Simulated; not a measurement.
# V_Li (site 2) (0) in a 88-atom cell of Li5SbO5 (C2/m), part 2 of 2

How does the lattice of Li5SbO5 (C2/m) respond to V_Li (site 2) at charge 0, and which states lie at the filling edge? The model is a cell of 88 host atoms with 1 Li taken out.

Plane-wave PAW DFT, PBEsol; relaxation and single points of a defect supercell.

So far: The structure; Relaxation, PBEsol.

### 2. Relaxation, PBEsol (continued)

Level of this step: plane-wave PAW DFT, PBEsol; relaxation of all atoms of a defect supercell.

Step by step:

| step | energy less that of the first step (eV) | largest force component (eV/Å) |
| --- | --- | --- |
| 1 | 0.0000 | 2.3397 |
| 2 | -0.9407 | 0.6456 |
| 3 | -1.2231 | 0.1696 |
| 4 | -1.2672 | 0.1174 |
| 5 | -1.3158 | 0.0398 |
| 6 | -1.3181 | 0.0121 |

The atoms that moved most (Å, from the sites as typed, ahead of the random displacement, the mean shift of all atoms taken out):

| atom | dx | dy | dz | length |
| --- | --- | --- | --- | --- |
| O74 | -0.033 | 0.000 | 0.254 | 0.256 |
| O19 | 0.034 | 0.000 | -0.253 | 0.255 |
| Li78 | -0.184 | -0.004 | -0.090 | 0.205 |
| Li16 | 0.183 | -0.004 | 0.089 | 0.204 |
| O8 | 0.004 | -0.002 | -0.201 | 0.202 |
| O84 | -0.005 | -0.002 | 0.200 | 0.200 |
| O86 | 0.153 | -0.052 | -0.096 | 0.188 |
| O20 | -0.153 | -0.050 | 0.096 | 0.187 |

The largest force component ends at 0.0121 eV/Å, within the tolerance of 0.02 eV/Å. The energy fell by 1.32 eV, counted from the randomly displaced start.

The atoms nearest to the centre after the run:

```
atom  distance (Å)
 O83         2.063
 O22         2.071
 O20         2.293
 O86         2.304
Li16         2.434
Li78         2.436
Sb72         2.887
Sb82         2.899
```

### 3. Levels and charges at this geometry

The relaxed structure is kept and the sampling changed to a 2×2×2 shifted mesh. This run also reports how far each state near the gap is spread, and the spin density at the nuclei.

The sampling is now a 2×2×2 shifted mesh.

The input, q0_M1.point/input.yaml:

```yaml
crystal:
  checkpoint: "../q0_M1.relax.run"
  host: checkpoint
basis:
  ecutwfc: 420
  xc_grid: 2
hamiltonian:
  xc: pbesol
kpoints:
  mp_grid: { grid: [2, 2, 2], shift: [0.5, 0.5, 0.5] }
magnetization:
  spin_polarized: true
  initial_magnetization: 1
  spin_locking: { lock_magnetization: hard }
scf:
  occupations: { method: fermi_dirac, width: 0.01 }
  max_iter: 60
output:
  forces: true
  eigenvalues: true
  charged_corrections:
    epsilon: [3.28, 3.42, 3.24]
    static_epsilon: [[14.06, 0.0, 0.71], [0.0, 11.71, 0.0], [0.71, 0.0, 10.3]]
    defect_position: [0.5, 0.5, 0.75]
  eigenstates: { localisation: true }
  populations: true
  efg: {}
  band_densities: [{ bands: [v1, v1] }, { bands: [c1, c1] }]
  write_density: true
  write_potential: true
  volumetric_format: npy
  elf: true
checkpoint:
  read: "../q0_M1.relax.run"
  write: "../q0_M1.point.run"
  compress: false
  write_wavefunctions: false
  write_every: 100000
```

Started as:

```
> dft run input.yaml --threads 4 --pin off --max-ram 7536MiB --backend cpu --events-out ev --progress --plain --runs-dir out
```

Numbers of over 12 decimals in the logs are rounded to 6 here.

Log:

```text
[...]
crystal.checkpoint: the structure is that of <dir>, a `relax` run, at its step 6: its result, under pbesol at a charge of 0 e; 87 atoms read, 0 with a starting moment; crystal.structure_sha256 for this input is
Sb: output.efg is read without spin–orbit coupling, which moves field gradients at and beside such atoms by some per cent and up to a factor of two; PAW files take it under magnetization.noncollinear and magnetization.spin_orbit
[...]
Crystal: 87 atoms, lattice volume = 855.080 Å³
Basis set: ecut = 420 eV, 16739 PW (Γ), exchange–correlation on 144×144×160 points (8 copies of the dense FFT grid, shifted against one another)
Bands: 326, of which v1, the nominal top of the filled ones, is band 239 counted from 1 (238 counted from 0)
Symmetry: 1 space group operations
[...]
k-points: 4 of 8 (time reversal used)
[...]
Stability of the state it starts from, as read at its close in the collinear treatment: not read negative (Ritz values of 1 − χ₀K, real part plus size of imaginary part, from 0.95 to 1.1, by its mixing steps under no symmetry); [...]
Starting moments: Σ|m| = 1 μB on 87 of 87 sites; this step starts from the density that it was given
[...]
iter 1 solved again at ethr=2.69e-6 eV; its pass at ethr=3.10e-3 eV (dr2=1.28e-2 eV) is discarded
[...]
SCF iter  13: F=-81677.692109 eV  HF=-81677.692109 eV  |F-HF|=7.13e-10  |Δ(HF+E_count)|=   1.54e-9  Δρ=2.63e-7 (↑1.56e-7 ↓2.63e-7)  dr2=1.59e-9  dr2_m=8.70e-11  M=1.000 μB ∫|m|=1.116 μB  ethr=2.69e-12  ⟨swp⟩=6.0  Hψ=10512  notcnv=0
SCF 1 converged in 13 iterations: F = -81677.692109 eV  dr2 = 1.59e-9
[...]
SCF converged after 13 iterations
[...]
Magnetization: 1.0000 μB (239.0000 up, 238.0000 down)
Absolute magnetization: 1.1162 μB (∫|ρ↑−ρ↓|, with the PAW one-centre terms)
[...]
Per-site moments (μB) at R_I (Å): [(-3.3928077365177054e-5, 0.803022), (1.690593373152676e-5, 0.805565), (0.000976371, 0.804815), [... 84 left out ...]
Free energy (F): -81677.692109 eV
[...]
Internal energy: -81677.688441 eV  (E = F + TS)
E sigma→0 (E₀):  -81677.690275 eV
Entropy (-TS):   -0.003668 eV (-0.042 meV/atom)
Fermi energy:    4.816645 (↑ 6.499626, ↓ 4.815883) eV
[...]
--- Forces (eV/Å), atoms counted from 1 ---
  atom   1  Li     0.01222794     0.00202644     0.00970299
  atom   2  Li    -0.00121322     0.00100507     0.00025838
  [... 13 atoms left out ...]
  atom  16  Li    -0.00586129    -0.00177742     0.00411272
  [... 3 atoms left out ...]
  atom  20  O      0.03185286     0.00363660     0.03838889
  [... 1 atom left out ...]
  atom  22  O      0.02065931     0.00097958    -0.03334659
  [... 13 atoms left out ...]
  atom  36  Li    -0.00439391     0.00226011     0.00075038
  atom  37  Li     0.00467151     0.00251896    -0.00185941
  [... 34 atoms left out ...]
  atom  72  Sb    -0.02715214     0.00368913     0.01821169
  [... 5 atoms left out ...]
  atom  78  Li     0.00622366    -0.00075914    -0.00175393
  [... 3 atoms left out ...]
  atom  82  Sb     0.02454346     0.00436002    -0.01678161
  atom  83  O     -0.01952387     0.00067367     0.03374537
  [... 2 atoms left out ...]
  atom  86  O     -0.03243758     0.00392307    -0.03874186
  [... 1 atom left out ...]
  max |Σ_I F_I| component: 3.56e-5 eV/Å
--- PAW observables at the nuclei: V_zz in 10²¹ V/m², potentials from the cell's mean, atoms counted from 1 ---
  [... 30 lines on atoms farther from the defect left out ...]
  atom  16  Li V_zz =    +0.091904   η = 0.8584   by run symmetry: allowed
            electrostatic potential = -169.722762 V   contact ρ = 93.087627 e/Å³   contact ρ_s (e/Å³): all electrons -0.000834, valence -0.000708
  [... 6 lines on atoms farther from the defect left out ...]
  atom  20  O  V_zz =    +7.541815   η = 0.4670   by run symmetry: allowed
[...]
atom  22  O  V_zz =    +7.520451   η = 0.4231   by run symmetry: allowed
[...]
atom  36  Li V_zz =    +0.144941   η = 0.8267   by run symmetry: allowed
[...]
atom  37  Li V_zz =    +0.145279   η = 0.8089   by run symmetry: allowed
[...]
atom  72  Sb V_zz =   +16.735116   η = 0.2178   by run symmetry: allowed
[...]
atom  78  Li V_zz =    +0.091850   η = 0.8549   by run symmetry: allowed
[...]
atom  82  Sb V_zz =   +16.737815   η = 0.2180   by run symmetry: allowed
[...]
atom  83  O  V_zz =    +7.527000   η = 0.4203   by run symmetry: allowed
[...]
atom  86  O  V_zz =    +7.542571   η = 0.4668   by run symmetry: allowed
[...]
--- Band table (eV; the first three rows and the last of 8) ---
[...]
[... further k-points left out ...]
--- Löwdin populations: 87 sites ---
  site symbol       q [e]    m [muB]
     0     Li      2.2595    -0.0002
     1     Li      2.2462    -0.0002
  [... 13 atoms left out ...]
    15     Li      2.2566    -0.0011
  [... 3 atoms left out ...]
    19      O      6.9995     0.1212
  [... 1 atom left out ...]
    21      O      7.0103     0.1127
  [... 13 atoms left out ...]
    35     Li      2.2565    -0.0007
    36     Li      2.2565    -0.0007
  [... 34 atoms left out ...]
    71     Sb     12.8426    -0.0103
  [... 5 atoms left out ...]
    77     Li      2.2566    -0.0011
  [... 3 atoms left out ...]
    81     Sb     12.8427    -0.0103
    82      O      7.0105     0.1122
  [... 2 atoms left out ...]
    85      O      6.9996     0.1210
  [... 1 atom left out ...]
  spilling = 0.009398 (of n_electrons = 477.000000)
--- Band densities, each state counted as filled ---
  window                                       electrons  max residual (eV)  cut levels
  bands: [v1, v1]                    1.000000 + 1.000000             4.4e-7           0
  bands: [c1, c1]                    1.000000 + 1.000000             1.5e-4           0
```

It took 6.1 min on 4 threads of Arm Neoverse V1, shared host; peak memory 5.6 GiB; 23 min of CPU time.

Reading the cycles: dr2 is the Hartree energy of the density residual (eV), the measure of convergence; HF is the Harris–Foulkes estimate of the energy, which meets the free energy F at convergence.

Under PBEsol at a 2×2×2 shifted mesh the largest force component on this structure is 0.05 eV/Å.

States next to the filling edge at the first k-point, on the run's own zero (eigenstates.tsv). The participation number counts the atoms that a state is spread over, of 87; bands count from 0.

| spin | band | energy (eV) | occupation | participation | largest share on | share |
| --- | --- | --- | --- | --- | --- | --- |
| down | 232 | 4.710 | 1.00 | 18.6 | O41 | 0.08 |
| down | 233 | 4.724 | 1.00 | 16.0 | O8 | 0.09 |
| down | 234 | 4.740 | 1.00 | 24.0 | O84 | 0.07 |
| down | 235 | 4.749 | 1.00 | 33.8 | O85 | 0.06 |
| down | 236 | 4.755 | 1.00 | 37.3 | O21 | 0.05 |
| down | 237 | 4.777 | 0.98 | 29.9 | O30 | 0.06 |
| down | 238 | 4.864 | 0.01 | 15.6 | O20 | 0.10 |
| down | 239 | 8.460 | 0.00 | 61.5 | Sb39 | 0.03 |
| down | 240 | 8.790 | 0.00 | 55.9 | Sb6 | 0.03 |
| down | 241 | 8.875 | 0.00 | 49.9 | Sb17 | 0.04 |
| down | 242 | 9.096 | 0.00 | 45.5 | Sb17 | 0.04 |
| up | 233 | 4.694 | 1.00 | 40.4 | O19 | 0.04 |
| up | 234 | 4.713 | 1.00 | 20.7 | O84 | 0.08 |
| up | 235 | 4.718 | 1.00 | 34.6 | O52 | 0.05 |
| up | 236 | 4.726 | 1.00 | 32.6 | O19 | 0.05 |
| up | 237 | 4.737 | 1.00 | 28.0 | O10 | 0.06 |
| up | 238 | 4.752 | 1.00 | 29.8 | O30 | 0.05 |
| up | 239 | 8.445 | 0.00 | 61.7 | Sb39 | 0.03 |
| up | 240 | 8.770 | 0.00 | 55.7 | Sb6 | 0.03 |
| up | 241 | 8.857 | 0.00 | 50.0 | Sb17 | 0.04 |
| up | 242 | 9.077 | 0.00 | 45.3 | Sb39 | 0.04 |
| up | 243 | 9.959 | 0.00 | 23.9 | Li24 | 0.11 |

Valence electrons by atom (Löwdin), nearest atoms first, with the excess over far atoms of the same element, which can also hold differences between inequivalent host sites (the log counts sites from 0):

| atom | distance from the centre (Å) | electrons | excess |
| --- | --- | --- | --- |
| O83 | 2.06 | 7.011 | -0.037 |
| O22 | 2.07 | 7.010 | -0.037 |
| O20 | 2.29 | 6.999 | -0.048 |
| O86 | 2.30 | 7.000 | -0.048 |
| Li16 | 2.43 | 2.257 | -0.001 |
| Li78 | 2.44 | 2.257 | -0.001 |
| Sb72 | 2.89 | 12.843 | -0.038 |
| Sb82 | 2.90 | 12.843 | -0.038 |

The largest moments in the atoms' spheres: O20 0.10, O86 0.10, O22 0.09, O83 0.09, O9 0.08, O76 0.08 μB.

Contact couplings A = (2/3) μ0 ge μB gN μN ρs / (2S h), for each element's most abundant magnetic isotope:

```csv
atom,isotope,distance from the centre (Å),contact spin density (e/Å³),A (MHz)
Sb82,121Sb,2.90,-0.660,-105.3
Sb72,121Sb,2.89,-0.660,-105.2
Sb50,121Sb,5.14,-0.0954,-15.2
Sb39,121Sb,5.15,-0.0951,-15.2
Sb61,121Sb,5.15,-0.0891,-14.2
Sb28,121Sb,5.15,-0.0886,-14.1
Sb6,121Sb,4.96,-0.0441,-7.0
Sb17,121Sb,4.97,-0.0439,-7.0
Li68,7Li,5.79,-0.0150,-3.9
O22,17O,2.07,0.0327,-2.9
```

Spin density in the ac plane at fractional y = 0.500, through the centre, with atoms of Li and Sb within 0.45 Å of it.

Ten even steps from '_' (-0.14 × 1e-2 e/Å³) to '@' (3.28 × 1e-2 e/Å³), each cell a mean:
```
____________________________________::::..________________
__________________________________..::..__________________
____......________....__________--@@%%::__________________
______..____________::==::______::==--..________....______
__________________..----..________________________________
____________________..____________________________________
__________________________________..::::..________________
________..____________....______..==##==__________________
________..__________::++++..____..--==::..________....____
____________________::**==..________..::..________....____
__________________..::..__________________________________
__________________......__________________________________
____________________________________......________________
__________________________________..::..__________________
____......________::--::________..++==..__________________
______..__________..--++--..____::==--__________....______
__________________..==##--________..______________________
____________________....__________________________________
__________________________________..::..__________________
______....____________..::..____..====..__________________
________..__________--%%**..____........__________....____
____________________::==::__________....__________....____
__________________..::::__________________________________
__________________....____________________________________
```
Columns run along a (10.5 Å), rows up along c (11.6 Å). Atoms in or near the plane, at fractional coordinates: Li at (0.00, 0.25), Sb at (0.00, 0.00), Li at (0.00, 0.75), Sb at (0.00, 0.50), Li at (0.50, 0.25), Sb at (0.50, 0.00), Sb at (0.50, 0.50).

ELF in the ac plane at fractional y = 0.500, through the centre, with atoms of Li and Sb within 0.45 Å of it. It is the smooth field of the valence electrons, not physical close to the nuclei.

Values, 13 rows by 16 columns, each cell a mean:
```
0.16 0.48 0.69 0.41 0.07 0.18 0.25 0.13 0.16 0.51 0.76 0.54 0.07 0.18 0.26 0.13
0.32 0.76 0.76 0.26 0.31 0.72 0.66 0.26 0.29 0.73 0.76 0.30 0.32 0.73 0.71 0.32
0.35 0.22 0.18 0.05 0.33 0.68 0.50 0.10 0.09 0.24 0.14 0.04 0.42 0.77 0.64 0.24
0.51 0.33 0.63 0.47 0.08 0.08 0.11 0.06 0.03 0.25 0.53 0.40 0.09 0.15 0.12 0.38
0.18 0.67 0.81 0.63 0.13 0.47 0.69 0.39 0.15 0.60 0.82 0.67 0.13 0.47 0.73 0.41
0.17 0.33 0.37 0.14 0.32 0.80 0.72 0.33 0.17 0.34 0.41 0.19 0.23 0.75 0.70 0.34
0.04 0.25 0.37 0.22 0.15 0.34 0.27 0.08 0.04 0.25 0.37 0.24 0.10 0.25 0.25 0.09
0.27 0.66 0.81 0.46 0.11 0.39 0.49 0.27 0.27 0.68 0.81 0.49 0.13 0.44 0.50 0.27
0.18 0.56 0.51 0.12 0.41 0.82 0.78 0.33 0.18 0.57 0.52 0.13 0.45 0.83 0.77 0.31
0.67 0.12 0.28 0.17 0.20 0.48 0.34 0.43 0.67 0.12 0.25 0.13 0.22 0.50 0.33 0.44
0.19 0.63 0.82 0.64 0.09 0.23 0.40 0.25 0.19 0.61 0.80 0.54 0.06 0.22 0.38 0.25
0.24 0.59 0.67 0.35 0.25 0.77 0.80 0.44 0.23 0.55 0.59 0.25 0.22 0.76 0.79 0.43
0.07 0.21 0.18 0.08 0.26 0.59 0.46 0.16 0.07 0.21 0.21 0.13 0.20 0.55 0.43 0.15
```
Columns run along a (10.5 Å), rows up along c (11.6 Å). Atoms in or near the plane, at fractional coordinates: Li at (0.00, 0.25), Sb at (0.00, 0.00), Li at (0.00, 0.75), Sb at (0.00, 0.50), Li at (0.50, 0.25), Sb at (0.50, 0.00), Sb at (0.50, 0.50).

Electrostatic potential energy in the ac plane at fractional y = 0.500, through the centre, with atoms of Li and Sb within 0.45 Å of it. With pseudopotentials it is smooth inside the atoms' cores, unlike the true potential.

Ten even steps from '_' (-21 eV) to '@' (11 eV), each cell a mean:
```
____--##%%@@@@@@@@@@%%++________..++**%%@@@@@@@@%%##::____
..==++==++%%@@@@@@@@%%**--....::++--..==%%@@@@@@%%##==....
##%%++--**@@@@@@@@@@##**##**##%%%%++==##@@@@@@@@##==++****
%%%%%%%%@@@@@@@@@@%%**##@@@@@@@@@@@@@@@@@@%%@@%%::__==%%%%
==++##@@@@@@@@@@@@@@@@@@@@@@@@@@@@@@@@@@%%%%@@%%****%%%%**
__..**%%@@@@@@@@@@@@@@@@@@@@@@@@@@@@@@@@@@@@@@@@@@@@%%**..
..==%%@@@@@@@@@@%%@@@@@@@@@@@@@@@@@@@@@@@@@@@@@@@@@@%%++..
##%%%%++::++@@%%%%@@@@@@@@@@@@@@@@@@****%%@@@@@@@@@@%%%%##
%%%%**::..**@@@@@@@@@@%%@@@@@@%%%%**::--%%@@@@@@@@%%##%%%%
++==++**##@@@@@@@@%%==::**##++==++****%%@@@@@@@@%%----****
____..++%%@@@@@@@@%%++==++::______--##%%@@@@@@@@%%**++==..
______++%%@@@@@@@@@@%%**::________::##%%@@@@@@@@@@%%==____
____::**%%@@@@@@@@@@%%++..______..++##%%@@@@@@@@%%##--____
..==++==++%%@@@@@@@@%%##--....::++==--**@@@@@@@@@@%%++::..
##%%**--**@@@@@@@@@@**==****######--::##@@@@@@@@##==++****
%%%%%%%%@@@@@@@@@@##....**%%%%%%%%%%%%@@@@@@@@%%::__--%%%%
==++%%@@@@@@%%@@@@%%++**%%##++==**%%@@@@@@%%@@%%**++%%%%**
__::##@@@@@@@@@@@@@@@@@@##--____==%%@@@@@@@@@@@@@@@@%%++..
..++%%@@%%@@@@@@@@@@@@%%##::__::##@@@@@@@@@@@@@@@@@@%%++..
##%%%%==::**@@@@@@@@@@@@%%####%%%%##++##@@@@%%@@@@@@%%%%##
%%%%++....##@@@@@@@@##++##%%%%%%%%++==##@@@@@@@@@@####%%%%
++==++**##@@@@@@@@%%::__==##++==++**%%@@@@@@@@@@##----##**
____::**%%@@@@@@@@%%++++++::______==##%%@@@@@@@@%%****--__
____..++%%@@@@@@@@@@%%**..________--##%%@@@@@@@@@@##==____
```
Columns run along a (10.5 Å; values clipped at the 3rd and 97th percentile), rows up along c (11.6 Å). Atoms in or near the plane, at fractional coordinates: Li at (0.00, 0.25), Sb at (0.00, 0.00), Li at (0.00, 0.75), Sb at (0.00, 0.50), Li at (0.50, 0.25), Sb at (0.50, 0.00), Sb at (0.50, 0.50).

From the caveats of place-levels on the PBEsol run of this state at a 2×2×2 shifted mesh, each cut to its opening words:

- charge 0 (1 μB): its alignment with the host at atomic sites is doubtful: the mean over the far sites moves by -0.0501 eV from their farther parts to their nearer, more than [...]
- charge 0 (1 μB): its displacements don't fall off away from the defect: farther atoms stand 0.087 Å off the host's places

### 4. Outcome

```json
{
  "charge": "0",
  "total moment": "1.00 μB, locked in the input",
  "energy gained in the first finished relaxation of this state as set up": "1.32 eV, from the randomly displaced start",
  "largest displacement from the ideal sites": "0.26 Å",
  "atoms nearest to the centre": "O 2.06, O 2.07, O 2.29, O 2.30, Li 2.43, Li 2.44 Å",
  "states at the filling edge": "filled in part",
  "largest moment in an atom's sphere": "0.10 μB on O20; 3 others come within a tenth of that"
}
```

What this shows: At charge 0 the cell relaxes by 1.32 eV from its start (a figure that depends in part on that start) in its first finished relaxation; after the last one (PBEsol) atoms stand up to 0.26 Å from the ideal sites. place-levels (PBEsol) holds charge 0 at 1 μB, and puts (+1/0) at 0.00 eV (with band filling) and (0/−1) at 0.20 eV above the valence top, with a gap of 3.13 eV. The energy fell by 1.318 eV from the randomly displaced start; against the sites as typed, O74 ends farthest off, by 0.26 Å, once the mean shift is taken out. Under PBEsol at a 2×2×2 shifted mesh, some levels at the filling edge are filled in part, under a smearing of 0.01 eV. Keep in mind: the images are only 8.1 Å apart; PBEsol makes the gap too small and tends to spread out bound carriers; spin–orbit coupling, which can matter with heavy atoms, is left out.

[Logs are printed without paths, hosts, clocks, repeated set-up lines and the standing remarks that a program may print on its own settings, such as how far it seeks lower states.]

[Hosts, paths, dates, database ids (printed as entryN), source tags and the programs' standing remarks are cut or masked in the printed files.]

[A defect's name tells the site on which it was built; relaxed atoms can leave that site.]

[For some hosts the program warned that the k-mesh of the response run may be too coarse for force constants and the static dielectric constant; such warnings are not shown here.]
